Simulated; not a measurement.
# V_Li (site 1) (−1) in a 28-atom cell of Li2CdCl4 (Imma)

One charge state (−1) of a vacancy in Li2CdCl4 (Imma), run in a cell of 28 host atoms with 1 Li taken out.

Program: an electronic-structure code. Level of theory: plane-wave PAW DFT, PBEsol; relaxation and single points of a defect supercell at fixed charge in a uniform background. Results are calculated unless marked as measured.

### 1. The starting structure

The cell holds 27 atoms: 7 Li, 4 Cd and 16 Cl. Its edges and angles: a = 7.381 Å, b = 7.622 Å, c = 10.470 Å, α = 90.0°, β = 90.0°, γ = 90.0°. It derives from Li2CdCl4 (space group Imma). Nearest the centre at fractional (0.500, 0.250, 0.642): Cl13 at 2.37 Å, Cl17 at 2.37 Å, Cl15 at 2.41 Å, Cl18 at 2.41 Å, Cl20 at 4.20 Å, Cl25 at 4.20 Å, Cd11 at 4.20 Å, Cd9 at 4.20 Å. The cell carries charge −1.

The host's dielectric constants go in as inputs: (3.06, 3.23, 3.17) for the electrons alone, (7.84, 7.61, 7.09) with the ions, computed on the host (DFPT, PBEsol).

The cell's shortest repeat is 7.4 Å.

### 2. Geometry, PBEsol

The atoms start from small random displacements, which break the site symmetry. Forces are taken at one point at (¼, ¼, ¼). The cell holds 1 electron more than the neutral one, with a uniform background that keeps it neutral on the whole.

Contents of qm1.relax/input.yaml:

```yaml
crystal:
  lattice:
    - [7.38107252, 0.0, 0.0]
    - [0.0, 7.62159507, 0.0]
    - [0.0, 0.0, 10.4702503]
  atoms:
    - { symbol: Li, position: [0.0, 0.75, 0.14211339] }
    - { symbol: Li, position: [0.25, 0.75, 0.75] }
    - { symbol: Li, position: [0.75, 0.25, 0.25] }
    - { symbol: Li, position: [0.25, 0.25, 0.25] }
    - { symbol: Li, position: [0.75, 0.75, 0.75] }
    - { symbol: Li, position: [0.0, 0.25, 0.85788661] }
    - { symbol: Li, position: [0.5, 0.75, 0.35788661] }
    - { symbol: Cd, position: [0.0, 0.0, 0.5] }
    - { symbol: Cd, position: [0.5, 0.5, 0.0] }
    - { symbol: Cd, position: [0.0, 0.5, 0.5] }
    - { symbol: Cd, position: [0.5, 0.0, 0.0] }
    - { symbol: Cl, position: [0.0, 0.01881219, 0.25516797] }
    - { symbol: Cl, position: [0.5, 0.51881219, 0.75516797] }
    - { symbol: Cl, position: [0.253108, 0.75, 0.99621889] }
    - { symbol: Cl, position: [0.753108, 0.25, 0.49621889] }
    - { symbol: Cl, position: [0.0, 0.48118781, 0.25516797] }
    - { symbol: Cl, position: [0.5, 0.98118781, 0.75516797] }
    - { symbol: Cl, position: [0.246892, 0.25, 0.49621889] }
    - { symbol: Cl, position: [0.746892, 0.75, 0.99621889] }
    - { symbol: Cl, position: [0.253108, 0.25, 0.00378111] }
    - { symbol: Cl, position: [0.753108, 0.75, 0.50378111] }
    - { symbol: Cl, position: [0.0, 0.51881219, 0.74483203] }
    - { symbol: Cl, position: [0.5, 0.01881219, 0.24483203] }
    - { symbol: Cl, position: [0.246892, 0.75, 0.50378111] }
    - { symbol: Cl, position: [0.746892, 0.25, 0.00378111] }
    - { symbol: Cl, position: [0.0, 0.98118781, 0.74483203] }
    - { symbol: Cl, position: [0.5, 0.48118781, 0.24483203] }
  host:
    repeats: [1, 1, 1]
    atoms:
      - { symbol: Li, position: [0.0, 0.75, 0.14211339] }
      - { symbol: Li, position: [0.5, 0.25, 0.64211339] }
      # ... 26 more atoms of the perfect host
total_charge: -1
basis:
  ecutwfc: 420
  xc_grid: 2
hamiltonian:
  xc: pbesol
  pseudopotentials: { kind: paw, paw: { folder: soft_1 }, xc_functional: pbe }
kpoints:
  mp_grid: { grid: [1, 1, 1], shift: [0.25, 0.25, 0.25] }
scf:
  occupations: { method: fixed }
  max_iter: 100
output:
  forces: true
  charged_corrections:
    epsilon: [3.06, 3.23, 3.17]
    static_epsilon: [7.84, 7.61, 7.09]
    defect_position: [0.5, 0.25, 0.642113]
relax:
  f_tol: 0.02
  max_steps: 80
  random_displacement: { seed: 7583 }
checkpoint:
  write: "../qm1.relax.run"
  compress: false
  write_wavefunctions: true
  write_every: 100000
```

The run is started by

```console
dft run input.yaml --threads 4 --pin off --max-ram 15073MiB --backend cpu --events-out ev --progress --plain --runs-dir out
```

Numbers of over 12 decimals in the logs are rounded to 6 here.

Log:

```text
[... repeated set-up lines and file paths are left out, and long positions are rounded to six places ...]
Engine: dft, aarch64-unknown-linux-gnu
Pseudopotentials: kind: paw
Pseudopotential: Li, paw, valence charge 3, recommended cutoff 420 eV (normal), soft_1/Li.paw
Pseudopotential: Cd, paw, valence charge 20, recommended cutoff 420 eV (normal), soft_1/Cd.paw
Pseudopotential: Cl, paw, valence charge 7, recommended cutoff 420 eV (normal), soft_1/Cl.paw
Functional definition: PBEsol
  exchange = pbesol_x
  correlation = pbesol_c
Crystal: 27 atoms, lattice volume = 589.010 Å³
Basis set: ecut = 420 eV, 11523 PW (Γ), exchange–correlation on 100×108×144 points (8 copies of the dense FFT grid, shifted against one another)
Bands: 134, of which v1, the nominal top of the filled ones, is band 107 counted from 1 (106 counted from 0)
Symmetry: 1 space group operations
k-points: 1
Non-local potential: Li, projectors of the file, l = 0: 3, l = 1: 2, l = 2: 1
Non-local potential: Cd, projectors of the file, l = 0: 3, l = 1: 2, l = 2: 2, l = 3: 1
Non-local potential: Cl, projectors of the file, l = 0: 2, l = 1: 2, l = 2: 1
PAW form: soft (Blöchl's): semilocal exchange-correlation on the pseudo side does not see the compensation charge
PAW frozen core: Cd, regenerated for the run's functional, and the local potential with it (the file was generated under x = pbe(κ = 0.804, μ = 0.219515), c = pbe(β = 0.066725))
PAW frozen core: Cl, regenerated for the run's functional, and the local potential with it (the file was generated under x = pbe(κ = 0.804, μ = 0.219515), c = pbe(β = 0.066725))
PAW one-centre angular grid: Li, 110 points (default); XC on 64 Gauss nodes
PAW one-centre angular grid: Cd, 590 points (default); XC on 64 Gauss nodes
PAW one-centre angular grid: Cl, 110 points (default); XC on 64 Gauss nodes
Initial density: superposition of atomic densities (chi_scale 0.1, normalization cell, long waves kept (reshape's long-wave potential 0.28 eV rms))
Initial wavefunctions: pseudopotential atomic-orbital guess
Functional: x = pbesol(κ = 0.804, μ = 0.123457), c = pbesol(β = 0.046)
SCF iter   1: F=—  HF=-51177.873963 eV  |F-HF|=—  |Δ(HF+E_count)|=         —  Δρ=6.74e-2  dr2=3.62e1  ethr=3.10e-3  ⟨swp⟩=5.0  Hψ=396  notcnv=0  defer=24
preconditioner: auto → Resta (q_TF=auto, 2.305 Å⁻¹)  ε∞=3.2  [insulator: Δε(μ)=2.913 eV  Ē_g=13.421 eV  n_scr=122 (ndim 8)  ℏωp=19.8 eV  f_vac=0.026  ε∞_Penn≈3.2]
SCF iter   2: F=—  HF=-51165.697471 eV  |F-HF|=—  |Δ(HF+E_count)|=    1.22e1  Δρ=1.49e-2  dr2=1.95e0  ethr=3.10e-3  ⟨swp⟩=4.0  Hψ=260  notcnv=0  defer=25
SCF iter   3: F=—  HF=-51165.184970 eV  |F-HF|=—  |Δ(HF+E_count)|=   5.13e-1  Δρ=6.66e-3  dr2=2.88e-1  ethr=9.12e-4  ⟨swp⟩=3.0  Hψ=184  notcnv=0  defer=25
SCF iter   4: F=—  HF=-51165.142387 eV  |F-HF|=—  |Δ(HF+E_count)|=   4.26e-2  Δρ=1.54e-3  dr2=2.65e-2  ethr=1.34e-4  ⟨swp⟩=3.0  Hψ=250  notcnv=0  defer=25
SCF iter   5: F=—  HF=-51165.145285 eV  |F-HF|=—  |Δ(HF+E_count)|=   2.90e-3  Δρ=5.22e-4  dr2=2.65e-3  ethr=1.24e-5  ⟨swp⟩=3.0  Hψ=163  notcnv=0  defer=25
SCF iter   6: F=—  HF=-51165.147815 eV  |F-HF|=—  |Δ(HF+E_count)|=   2.53e-3  Δρ=1.49e-4  dr2=1.95e-4  ethr=1.24e-6  ⟨swp⟩=2.0  Hψ=204  notcnv=0  defer=25
SCF iter   7: F=—  HF=-51165.147985 eV  |F-HF|=—  |Δ(HF+E_count)|=   1.69e-4  Δρ=6.66e-5  dr2=2.71e-5  ethr=9.10e-8  ⟨swp⟩=2.0  Hψ=218  notcnv=0  defer=25
SCF iter   8: F=-51165.147996 eV  HF=-51165.147996 eV  |F-HF|=5.29e-7  |Δ(HF+E_count)|=   1.14e-5  Δρ=2.24e-5  dr2=4.29e-6  ethr=4.67e-9  ⟨swp⟩=5.0  Hψ=481  notcnv=0
SCF 1 converged in 8 iterations: F = -51165.147996 eV  dr2 = 4.29e-6
  greatest PAW one-centre occupation: 1.000 electrons in one spin orbital (limit 2), on the Cd atom at site 10 (counted from 0), in its partial waves of l = 0
relax step   1: F+E_penalty+E_count = -51165.14799649 eV  Δ(F+E_penalty+E_count) = +0.000e0 eV  max|allowed force component| = 8.595e-1 eV/Å  Δτ_max = 0.0000 Å  (8 SCF iters, dr2 threshold 1.00e-5 eV, accepted)
[... the SCF cycles and remarks between the steps are left out from here to the last step ...]
relax step   2: F+E_penalty+E_count = -51165.48902211 eV  Δ(F+E_penalty+E_count) = -3.410e-1 eV  max|allowed force component| = 8.486e-1 eV/Å  Δτ_max = 0.1941 Å  (6 SCF iters, dr2 threshold 4.62e-5 eV, accepted)
relax step   3: F+E_penalty+E_count = -51165.56370769 eV  Δ(F+E_penalty+E_count) = -7.469e-2 eV  max|allowed force component| = 1.652e-1 eV/Å  Δτ_max = 0.0911 Å  (4 SCF iters, dr2 threshold 4.50e-5 eV, accepted)
relax step   4: F+E_penalty+E_count = -51165.58352248 eV  Δ(F+E_penalty+E_count) = -1.981e-2 eV  max|allowed force component| = 2.744e-2 eV/Å  Δτ_max = 0.0762 Å  (6 SCF iters, dr2 threshold 1.71e-6 eV, accepted)
SCF iter   1: F=—  HF=-51165.585348 eV  |F-HF|=—  |Δ(HF+E_count)|=         —  Δρ=4.93e-4  dr2=1.20e-3  ethr=9.27e-6  ⟨swp⟩=5.0  Hψ=235  notcnv=0  defer=25
SCF iter   2: F=—  HF=-51165.585260 eV  |F-HF|=—  |Δ(HF+E_count)|=   8.79e-5  Δρ=2.40e-4  dr2=2.76e-4  ethr=5.61e-7  ⟨swp⟩=2.0  Hψ=163  notcnv=0  defer=25
SCF iter   3: F=—  HF=-51165.585288 eV  |F-HF|=—  |Δ(HF+E_count)|=   2.81e-5  Δρ=5.08e-5  dr2=1.72e-5  ethr=1.29e-7  ⟨swp⟩=3.0  Hψ=181  notcnv=0  defer=23
SCF iter   4: F=—  HF=-51165.584869 eV  |F-HF|=—  |Δ(HF+E_count)|=   4.19e-4  Δρ=2.04e-5  dr2=2.95e-6  ethr=8.03e-9  ⟨swp⟩=2.0  Hψ=212  notcnv=0  defer=23
SCF iter   5: F=—  HF=-51165.584868 eV  |F-HF|=—  |Δ(HF+E_count)|=   2.92e-7  Δρ=6.88e-6  dr2=3.57e-7  ethr=1.38e-9  ⟨swp⟩=2.0  Hψ=215  notcnv=0  defer=23
SCF iter   6: F=-51165.584868 eV  HF=-51165.584868 eV  |F-HF|=8.00e-10  |Δ(HF+E_count)|=   2.20e-8  Δρ=2.61e-6  dr2=3.54e-8  ethr=4.67e-11  ⟨swp⟩=5.0  Hψ=471  notcnv=0
SCF 5 converged in 6 iterations: F = -51165.584868 eV  dr2 = 3.54e-8
relax step   5: F+E_penalty+E_count = -51165.58486820 eV  Δ(F+E_penalty+E_count) = -1.346e-3 eV  max|allowed force component| = 1.395e-2 eV/Å  Δτ_max = 0.0135 Å  (6 SCF iters, accepted)
NSCF: frozen V_eff on 1 k-points
the band table was solved once a step of the walk had ended and its energy, with any forces and stress, was formed, with the checks that follow a solve (772 applications of the Hamiltonian). They found nothing against the state; [...]
SCF converged after 6 iterations
Free energy (F): -51165.584868 eV
Harris-Foulkes:  -51165.584868 eV  (|F-HF|=8.00e-10)
Internal energy: -51165.584868 eV  (E = F + TS)
E sigma→0 (E₀):  -51165.584868 eV
Fermi energy:    2.374651 eV
--- Per-component energies (eV) ---
  E_band       = -3170.157465
  E_kinetic    = 4328.839488
  E_local      = -24579.315851  (includes V_loc(G=0)·N_el)
  E_nonlocal   = 872.002400
  E_hartree    = 10671.163032
  E_xc         = -2393.511440
  E_vxc        = -2729.356442  (∫ρ·V_xc dr)
  E_paw        = -26551.237751  (= ΣΔE_a)
  E_vpaw       = -2404.658214  (= ΣTr[D̂ρ^β])
  E_aug_tail   = 0.004768  (compensation charges beyond the density's cutoff)
  E_ewald      = -13516.152272
  E_core_change = 2.622759  (= ΣΔE_core)
  E_smearing   = -0.000000  (= −TS)
  E_closure    = -0.000000  (closes the sum)
  E_deformation_potential = -10.645886  (in the stress; not in F)
  Σ components = -51165.584868   (vs F -51165.584868, Δ=0.00e0)
--- Forces (eV/Å), atoms counted from 1 ---
  atom   1  Li    -0.00206307    -0.00006917    -0.00069705
  atom   2  Li    -0.00159213    -0.00125177     0.00155771
  atom   3  Li     0.00263466    -0.00011370    -0.00469955
  atom   4  Li    -0.00239376     0.00066978    -0.00495711
  atom   5  Li    -0.00213075    -0.00364287     0.00363905
  atom   6  Li     0.00173318     0.00088155    -0.01019263
  atom   7  Li    -0.00144034     0.00362993     0.00070382
  atom   8  Cd    -0.00959200     0.00370348     0.01395263
  atom   9  Cd     0.00095184    -0.00194092     0.01323791
  atom  10  Cd     0.00519879    -0.00049245     0.00084234
  atom  11  Cd    -0.00440066    -0.00158057     0.00948106
  atom  12  Cl     0.00015384     0.00323948    -0.00171026
  atom  13  Cl    -0.00188846     0.00010715    -0.00432033
  atom  14  Cl    -0.00220991    -0.00298881    -0.00453223
  atom  15  Cl     0.00523212     0.00115323    -0.00282021
  atom  16  Cl    -0.00291561    -0.00501316    -0.00065429
  atom  17  Cl    -0.00269855     0.00392147    -0.00030570
  atom  18  Cl    -0.00313934    -0.00421751     0.00279219
  atom  19  Cl     0.00241646     0.00082143    -0.00228098
  atom  20  Cl     0.00118527    -0.00194975    -0.00520934
  atom  21  Cl     0.00572448     0.00588393    -0.00470666
  atom  22  Cl     0.00126240    -0.00091396     0.00885080
  atom  23  Cl     0.00760794    -0.00509341    -0.00717850
  atom  24  Cl    -0.00599498    -0.00346677     0.00104548
  atom  25  Cl     0.00268932     0.00438464     0.00260745
  atom  26  Cl     0.00187472     0.00432986    -0.00048446
  atom  27  Cl     0.00379508     0.00001003    -0.00398495
  max |Σ_I F_I| component: 2.38e-5 eV/Å
--- Charged-cell corrections in eV (Makov–Payne, q = -1.000 e, ε = [7.840, 7.610, 7.090]) ---
  F (periodic)     = -51165.584868  (uncorrected; the corrections below are reported, never added to it)
  E_corr1          = +0.307705  (monopole, q²α_M/2ε̄L, of the cell on which ε is isotropic)
  F Makov-Payne    = -51165.277163  (F + E_corr1; no measured alignment; for a localised charge, not one spread in a band: unchecked)
  no potential alignment in this run, which stands beside a crystal: run the host's input off dft write-host-input, and read the two finished runs by dft place-levels (neither reads a slab, a wire or a sheet, whose cell leaves a vacuum)
--- Band table (eV) ---
  k-point 0: bands = ["-97.7399", "-97.7398", "-97.6781", "-97.6770", [... 126 left out ...] "11.5456", "11.5747", "11.6344", "11.7313"]
--- Relaxed structure (5 steps of the walk, 5 accepted, 0 SCFs on fresh bases) ---
  F+E_penalty+E_count = -51165.58486820 eV   max|allowed force component| = 1.395e-2 eV/Å
  atoms:
    - { symbol: Li, position: [-0.000808, 0.749663, 0.143830] }
    - { symbol: Li, position: [0.263399, 0.749911, 0.750978] }
    - { symbol: Li, position: [0.749483, 0.250103, 0.256626] }
    - { symbol: Li, position: [0.247598, 0.250106, 0.256437] }
    - { symbol: Li, position: [0.735235, 0.750333, 0.750994] }
    - { symbol: Li, position: [-0.001567, 0.249950, 0.856122] }
    - { symbol: Li, position: [0.499105, 0.750263, 0.361278] }
    - { symbol: Cd, position: [-0.000492, 0.007882, 0.501911] }
    - { symbol: Cd, position: [0.498564, 0.499421, -0.003706] }
    - { symbol: Cd, position: [-0.001354, 0.491513, 0.502383] }
    - { symbol: Cd, position: [0.499023, 0.001078, -0.003674] }
    - { symbol: Cl, position: [-0.001461, 0.016469, 0.252982] }
    - { symbol: Cl, position: [0.499175, 0.522352, 0.759370] }
    - { symbol: Cl, position: [0.249335, 0.751149, 1.002278] }
    - { symbol: Cl, position: [0.753665, 0.250056, 0.492799] }
    - { symbol: Cl, position: [-0.001261, 0.483109, 0.253092] }
    - { symbol: Cl, position: [0.499147, 0.977048, 0.759203] }
    - { symbol: Cl, position: [0.244269, 0.249657, 0.492773] }
    - { symbol: Cl, position: [0.748270, 0.749428, 1.002708] }
    - { symbol: Cl, position: [0.248998, 0.250789, 0.007450] }
    - { symbol: Cl, position: [0.755645, 0.750253, 0.502517] }
    - { symbol: Cl, position: [-0.000944, 0.521177, 0.747503] }
    - { symbol: Cl, position: [0.498209, 0.017567, 0.243520] }
    - { symbol: Cl, position: [0.242480, 0.749175, 0.502545] }
    - { symbol: Cl, position: [0.748329, 0.249309, 0.007558] }
    - { symbol: Cl, position: [-0.000968, 0.978836, 0.747302] }
    - { symbol: Cl, position: [0.498549, 0.483413, 0.243244] }
```

Run time: 11 s. Hardware: 4 threads of Arm Neoverse V2, shared host; peak memory 0.78 GiB.

The steps of the relaxation:

```csv
step,energy less that of the first step (eV),largest force component (eV/Å)
1,0.0000,0.8596
2,-0.3410,0.8486
3,-0.4157,0.1652
4,-0.4355,0.0274
5,-0.4369,0.0140
```

The atoms that moved most (Å, from the sites as typed, ahead of the random displacement, the mean shift of all atoms taken out):

```csv
atom,dx,dy,dz,length
Li2,0.107,-0.001,-0.002,0.107
Li5,-0.101,0.003,-0.002,0.101
Cd10,-0.002,-0.065,0.012,0.066
Cd8,0.005,0.060,0.008,0.061
Cl19,0.018,-0.004,0.055,0.059
Li3,0.004,0.001,0.057,0.057
Li4,-0.009,0.001,0.055,0.056
Cl14,-0.020,0.009,0.051,0.055
```

Final coordinates:

```xyz
27
Lattice="7.3811 0.0000 0.0000 0.0000 7.6216 0.0000 0.0000 0.0000 10.4703" Properties=species:S:1:pos:R:3 pbc="T T T"
Li   -0.0060    5.7136    1.5059
Li    1.9442    5.7155    7.8629
Li    5.5320    1.9062    2.6869
Li    1.8275    1.9062    2.6850
Li    5.4268    5.7187    7.8631
Li   -0.0116    1.9050    8.9638
Li    3.6839    5.7182    3.7827
Cd   -0.0036    0.0601    5.2551
Cd    3.6799    3.8064   -0.0388
Cd   -0.0100    3.7461    5.2601
Cd    3.6833    0.0082   -0.0385
Cl   -0.0108    0.1255    2.6488
Cl    3.6844    3.9812    7.9508
Cl    1.8404    5.7249   10.4941
Cl    5.5629    1.9058    5.1597
Cl   -0.0093    3.6821    2.6499
Cl    3.6842    7.4467    7.9490
Cl    1.8030    1.9028    5.1595
Cl    5.5230    5.7118   10.4986
Cl    1.8379    1.9114    0.0780
Cl    5.5775    5.7181    5.2615
Cl   -0.0070    3.9722    7.8265
Cl    3.6773    0.1339    2.5497
Cl    1.7898    5.7099    5.2618
Cl    5.5235    1.9001    0.0791
Cl   -0.0071    7.4603    7.8244
Cl    3.6798    3.6844    2.5468
```

The largest force component ends at 0.0140 eV/Å, within the tolerance of 0.02 eV/Å. The energy fell by 0.44 eV, counted from the randomly displaced start.

The atoms nearest to the centre after the run:

```csv
atom,distance (Å)
Cl13,2.412
Cl17,2.415
Cl15,2.439
Cl18,2.451
Cd11,4.166
Cd9,4.167
Cl25,4.243
Cl20,4.250
Li6,4.308
```

(Continued in part 2 of 2.)

[Logs are printed without paths, hosts, clocks, repeated set-up lines and the standing remarks that a program may print on its own settings, such as how far it seeks lower states.]

[Hosts, paths, dates, database ids (printed as entryN), source tags and the programs' standing remarks are cut or masked in the printed files.]

[A defect's name tells the site on which it was built; relaxed atoms can leave that site.]

[For some hosts the program warned that the k-mesh of the response run may be too coarse for force constants and the static dielectric constant; such warnings are not shown here.]
